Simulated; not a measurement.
# CdI2: convergence and level of theory in optics

Settings are changed, step by step, from a base run on CdI2. The cell comes from an older database entry, whose edges can differ from later determinations, mostly by under a per cent.

Program: an electronic-structure code. Level of theory: DFT, PBE, plane-wave PAW, default files, scalar-relativistic, independent-particle optical response without local fields. Results are calculated unless marked as measured.

Report form: the programs' logs are mostly left out.

**1. The structure**

It takes space group P-3m1 (No. 164, trigonal). The conventional cell has a = 4.244 Å, b = 4.244 Å, c = 6.859 Å, α = 90.00°, β = 90.00°, γ = 120.00°. Nearest to I lie 3 Cd at 2.99 Å. Nearest to Cd lie 6 I at 2.99 Å. Farther neighbours and most contacts between anions are not listed.

**2. Spectrum**

With the density converged, the vertical transitions are summed over the zone.

Input file input.yaml:

```yaml
crystal:
  lattice:
    - [4.244, 0.0, 0.0]
    - [-2.122, 3.6754118137, 0.0]
    - [0.0, 0.0, 6.859]
  atoms:
    - { symbol: I, position: [0.6666666667, 0.3333333333, 0.7508] }
    - { symbol: I, position: [0.3333333333, 0.6666666667, 0.2492] }
    - { symbol: Cd, position: [0.0, 0.0, 0.0] }
kpoints:
  mp_grid: { grid: [6, 6, 4] }
scf:
  occupations: { method: fixed }
hamiltonian:
  xc: pbe
  pseudopotentials: { kind: paw }
output:
  optics:
    e_range: [0, 22]
    de: 0.05
    sigma: 0.1
    nscf_kmesh: { grid: [9, 9, 5] }
    bands: { spectra_wanted_up_to: 22 }
```

Launch:

```bash
$ dft run input.yaml --threads 4 --pin off --max-ram 8192MiB --backend cpu --events-out ev --progress --plain --runs-dir out
```

Run time: 45 s. Hardware: 4 threads of Intel Xeon Platinum 8559C (Emerald Rapids), shared host; peak memory 1.6 GiB.

Read-outs, printed or worked out from the files:

- electronic dielectric constant ε∞, mean over x, y and z (by symmetry where fewer were run): 6.034
- absorption onset, first axis (α over 10⁴ cm⁻¹, or the direct gap if that lies higher): 2.669 eV
- main peak of Im epsilon, first axis: 5.391 eV
- centre of weight of the strongest loss peak in the window: 16.42 eV
- photocurrent from vertical transitions in a film 500 nm thick on a perfect mirror (two passes), AM1.5G, no front reflection, all carriers collected: 4.310 mA/cm²
- least direct gap on the mesh: 2.631 eV
- bands summed: 82
- spectra valid up to: 30.81 eV
- program's estimate of the k-sum error in Im epsilon: 0.05 %
- electrons in the f-sum: 36.68

The Im ε has structure finer than the step of the table below, so its rows give means over 0.5 eV, whole bins alone (the curve runs from 0 to 22 eV). Peaks (eV: height): E ∥ x or y 3.95: 10.2, 5.40: 10.5, 6.50: 7.41, 8.05: 6.40; E ∥ z 3.50: 5.53, 4.55: 5.25, 5.70: 11.8, 6.80: 9.72, 8.10: 4.86.

The Im ε by photon energy; means over each step:

```csv
photon energy (eV),E ∥ x or y,E ∥ z
2.0,0,0
2.5,0.0834,0.154
3.0,1.52,3.27
3.5,4.25,5.34
4.0,9.15,4.33
4.5,7.02,4.64
5.0,6.44,3.64
5.5,9.98,9.92
6.0,6.66,9.50
6.5,6.76,7.59
7.0,5.39,8.25
7.5,5.12,4.41
8.0,5.56,4.17
8.5,3.78,4.23
9.0,2.77,3.33
9.5,2.82,2.51
10.0,2.10,1.97
10.5,1.76,1.76
11.0,1.39,1.56
11.5,1.24,1.37
12.0,1.08,0.969
12.5,1.10,1.05
13.0,1.06,1.09
13.5,0.998,1.03
14.0,1.08,0.989
14.5,0.892,0.878
15.0,0.587,0.710
15.5,0.502,0.484
16.0,0.466,0.468
16.5,0.513,0.483
17.0,0.463,0.439
17.5,0.474,0.441
18.0,0.432,0.452
18.5,0.447,0.435
19.0,0.399,0.400
19.5,0.371,0.371
20.0,0.335,0.356
20.5,0.319,0.389
21.0,0.320,0.364
21.5,0.296,0.318
```

**3. Sum at the mesh points, 9×9×5**

How good is the plain sum over mesh points?

Edit input.yaml of step 2 so:

```diff
@@ -22,2 +22,3 @@
     nscf_kmesh: { grid: [9, 9, 5] }
+    kdotp_interpolation: "off"
     bands: { spectra_wanted_up_to: 22 }
```

Elapsed: 8.3 s, on 4 threads; peak memory 0.8 GiB; 30 s of CPU time.

This step gave:

* electronic dielectric constant ε∞, mean over x, y and z (by symmetry where fewer were run): 6.039
* centre of weight of the strongest loss peak in the window: 16.20 eV
* spectra valid up to: 30.82 eV

The sum runs over mesh points 0.19 Å⁻¹ apart with no interpolation, so peaks are partly noise of the mesh and static values carry its error.

The Im ε, E ∥ x or y has structure finer than the step of the table below, so its rows give means over 1 eV, whole bins alone (the curve runs from 0 to 22 eV). Peaks (eV: height): base run 4.0: 10.2, 5.4: 10.5, 6.5: 7.41, 8.1: 6.40; sum at the mesh points, 9×9×5 4.0: 11.1, 4.5: 9.77, 5.2: 11.6, 5.5: 9.35, 5.8: 13.3, 6.5: 7.37, 8.1: 6.38.

The runs together, line E ∥ x or y. Table of Im ε, E ∥ x or y by photon energy; means over each step:

```csv
photon energy (eV),base run,"sum at the mesh points, 9×9×5"
2,5.5e-5,7.5e-5
3,1.66,1.61
4,7.86,7.78
5,7.30,7.11
6,7.39,7.84
7,5.69,5.56
8,5.15,5.17
9,2.93,2.97
10,2.19,2.14
11,1.43,1.43
12,1.10,1.14
13,1.05,1.02
14,1.05,1.06
15,0.619,0.605
16,0.482,0.485
17,0.484,0.474
18,0.444,0.475
19,0.404,0.390
20,0.335,0.340
21,0.317,0.315
```

ε∞ hardly moves (6.034 to 6.039), the least direct gap stays at 2.63 eV and the centre of weight of the strongest loss peak goes from 16.4 to 16.2 eV, in 19 % of the base run's time.

**4. Norm-conserving files**

Norm-conserving potentials need a higher cutoff and treat the core region otherwise than PAW, so they check the potentials.

This step: DFT, PBE, plane waves, norm-conserving files, scalar-relativistic, independent-particle optical response without local fields.

Edit input.yaml of step 3 so:

```diff
@@ -15,3 +15,3 @@
   xc: pbe
-  pseudopotentials: { kind: paw }
+  pseudopotentials: { kind: nc }
 output:
@@ -22,3 +22,2 @@
     nscf_kmesh: { grid: [9, 9, 5] }
-    kdotp_interpolation: "off"
     bands: { spectra_wanted_up_to: 22 }
```

Wall time 49 s (4 threads); peak memory 1.9 GiB.

This step gave:

- electronic dielectric constant ε∞, mean over x, y and z (by symmetry where fewer were run): 6.030
- absorption onset, first axis (α over 10⁴ cm⁻¹, or the direct gap if that lies higher): 2.667 eV
- main peak of Im epsilon, first axis: 5.392 eV
- centre of weight of the strongest loss peak in the window: 17.03 eV
- photocurrent from vertical transitions in a film 500 nm thick on a perfect mirror (two passes), AM1.5G, no front reflection, all carriers collected: 4.356 mA/cm²
- least direct gap on the mesh: 2.624 eV
- bands summed: 71
- spectra valid up to: 30.27 eV
- program's estimate of the k-sum error in Im epsilon: 0.06 %
- electrons in the f-sum: 23.55

The Im ε, E ∥ x or y has structure finer than the step of the table below, so its rows give means over 0.5 eV, whole bins alone (the curve runs from 0 to 22 eV). Peaks (eV: height): base run 3.95: 10.2, 5.40: 10.5, 6.50: 7.41, 8.05: 6.40; norm-conserving files 3.95: 10.3, 5.40: 10.5, 6.50: 7.49, 8.05: 6.51.

The runs together, line E ∥ x or y. Table of Im ε, E ∥ x or y by photon energy; means over each step:

```csv
photon energy (eV),base run,norm-conserving files
2.0,0,0
2.5,0.0834,0.0860
3.0,1.52,1.53
3.5,4.25,4.27
4.0,9.15,9.17
4.5,7.02,7.04
5.0,6.44,6.46
5.5,9.98,10.0
6.0,6.66,6.69
6.5,6.76,6.81
7.0,5.39,5.46
7.5,5.12,5.20
8.0,5.56,5.66
8.5,3.78,3.86
9.0,2.77,2.84
9.5,2.82,2.90
10.0,2.10,2.16
10.5,1.76,1.81
11.0,1.39,1.44
11.5,1.24,1.28
12.0,1.08,1.12
12.5,1.10,1.13
13.0,1.06,1.09
13.5,0.998,1.02
14.0,1.08,1.10
14.5,0.892,0.926
15.0,0.587,0.617
15.5,0.502,0.528
16.0,0.466,0.489
16.5,0.513,0.535
17.0,0.463,0.485
17.5,0.474,0.495
18.0,0.432,0.450
18.5,0.447,0.466
19.0,0.399,0.416
19.5,0.371,0.386
20.0,0.335,0.347
20.5,0.319,0.330
21.0,0.320,0.330
21.5,0.296,0.305
```

ε∞ stays at 6.03, the least direct gap goes from 2.63 to 2.62 eV, the onset stays at 2.67 eV and the main peak stays at 5.39 eV, at about the same cost.

**5. All-electron LAPW**

An all-electron basis checks the pseudopotential approximation; it sums at mesh points, without interpolation.

This step: DFT, PBE, all-electron LAPW, scalar-relativistic, independent-particle optical response without local fields.

Edit input.yaml of step 4 so:

```diff
@@ -15,3 +15,3 @@
   xc: pbe
-  pseudopotentials: { kind: nc }
+  pseudopotentials: { kind: all_electron, lapw: {} }
 output:
```

The job ended after 23 s (4 threads; peak memory 0.84 GiB).

Numbers from this step:

```
electronic dielectric constant ε∞, mean over x, y and z (by symmetry where fewer were run) : 5.996
centre of weight of the strongest loss peak in the window                                  : 16.44 eV
least direct gap on the mesh                                                               : 2.632 eV
bands summed                                                                               : 99
spectra valid up to                                                                        : 34.41 eV
electrons in the f-sum                                                                     : 40.46
```

The sum runs over mesh points 0.19 Å⁻¹ apart with no interpolation, so peaks are partly noise of the mesh and static values carry its error.

The Im ε, E ∥ x or y has structure finer than the step of the table below, so its rows give means over 0.5 eV, whole bins alone (the curve runs from 0 to 22 eV). Peaks (eV: height): base run 3.95: 10.2, 5.40: 10.5, 6.50: 7.41, 8.05: 6.40; all-electron LAPW 3.95: 11.1, 4.55: 9.76, 5.15: 11.6, 5.50: 9.34, 5.85: 13.3, 6.50: 7.36, 8.10: 6.37.

The runs together, line E ∥ x or y. The Im ε, E ∥ x or y by photon energy; means over each step:

```csv
photon energy (eV),base run,all-electron LAPW
2.0,0,0
2.5,0.0834,0.139
3.0,1.52,1.45
3.5,4.25,4.46
4.0,9.15,8.70
4.5,7.02,7.75
5.0,6.44,6.90
5.5,9.98,7.68
6.0,6.66,8.48
6.5,6.76,6.27
7.0,5.39,5.39
7.5,5.12,5.30
8.0,5.56,5.45
8.5,3.78,3.61
9.0,2.77,2.89
9.5,2.82,2.93
10.0,2.10,2.03
10.5,1.76,1.76
11.0,1.39,1.45
11.5,1.24,1.13
12.0,1.08,1.12
12.5,1.10,1.11
13.0,1.06,1.07
13.5,0.998,0.954
14.0,1.08,1.14
14.5,0.892,0.889
15.0,0.587,0.531
15.5,0.502,0.558
16.0,0.466,0.425
16.5,0.513,0.552
17.0,0.463,0.461
17.5,0.474,0.417
18.0,0.432,0.464
18.5,0.447,0.465
19.0,0.399,0.376
19.5,0.371,0.373
20.0,0.335,0.329
20.5,0.319,0.311
21.0,0.320,0.315
21.5,0.296,0.316
```

ε∞ goes from 6.03 to 6.00, the least direct gap stays at 2.63 eV and the centre of weight of the strongest loss peak stays at 16.4 eV, in 51 % of the base run's time. This run lacks the estimate for the higher bands; the summed bands alone gave 5.98 in the other. Part of this change is the error of a sum at mesh points without interpolation, not the method.

**6. Runs side by side**

Times are for 4 threads of Intel Xeon Platinum 8559C (Emerald Rapids), shared host. Results by setting:

```csv
no.,run,centre of weight of the strongest loss peak in the window (eV),"electronic dielectric constant ε∞, mean over x, y and z (by symmetry where fewer were run)",least direct gap on the mesh (eV),time,memory (GiB)
1,spectrum,16.42,6.034,2.631,45 s,1.6
2,"sum at the mesh points, 9×9×5 (k not converged)",16.20,6.039,2.631,8.3 s,0.80
3,norm-conserving files,17.03,6.030,2.624,49 s,1.9
4,all-electron LAPW (k not converged),16.44,5.996,2.632,23 s,0.84
```

**7. What came out**

* electronic dielectric constant ε∞, mean over x, y and z (by symmetry where fewer were run) (independent particles): 6.03
* absorption onset, first axis (α over 10⁴ cm⁻¹, or the direct gap if that lies higher): 2.67 eV
* main peak of Im epsilon, first axis: 5.39 eV
* centre of weight of the strongest loss peak in the window, first axis: 16.4 eV
* photocurrent from vertical transitions in a film 500 nm thick on a perfect mirror (two passes), AM1.5G, no front reflection, all carriers collected: 4.31 mA/cm²

ε∞ changes by under 1 % in “all-electron LAPW, against the summed bands alone”, “sum at the mesh points, 9×9×5” and “norm-conserving files”. The absorption coefficient passes 10⁴ cm⁻¹ at 2.67 eV, inside the visible range. Excitons and phonon-assisted transitions are missing, and so are local fields; PBE gaps are as a rule too small, which pulls the onset down and ε∞ up. In the base run ε includes the program's bounded estimate of what the bands above those summed add. Spin-orbit coupling is left out although heavy atoms are present.

[Logs are printed without paths, hosts, clocks, repeated set-up lines and the standing remarks that a program may print on its own settings, such as how far it seeks lower states.]

[Hosts, paths, dates, database ids (printed as entryN), source tags and the programs' standing remarks are cut or masked in the printed files.]
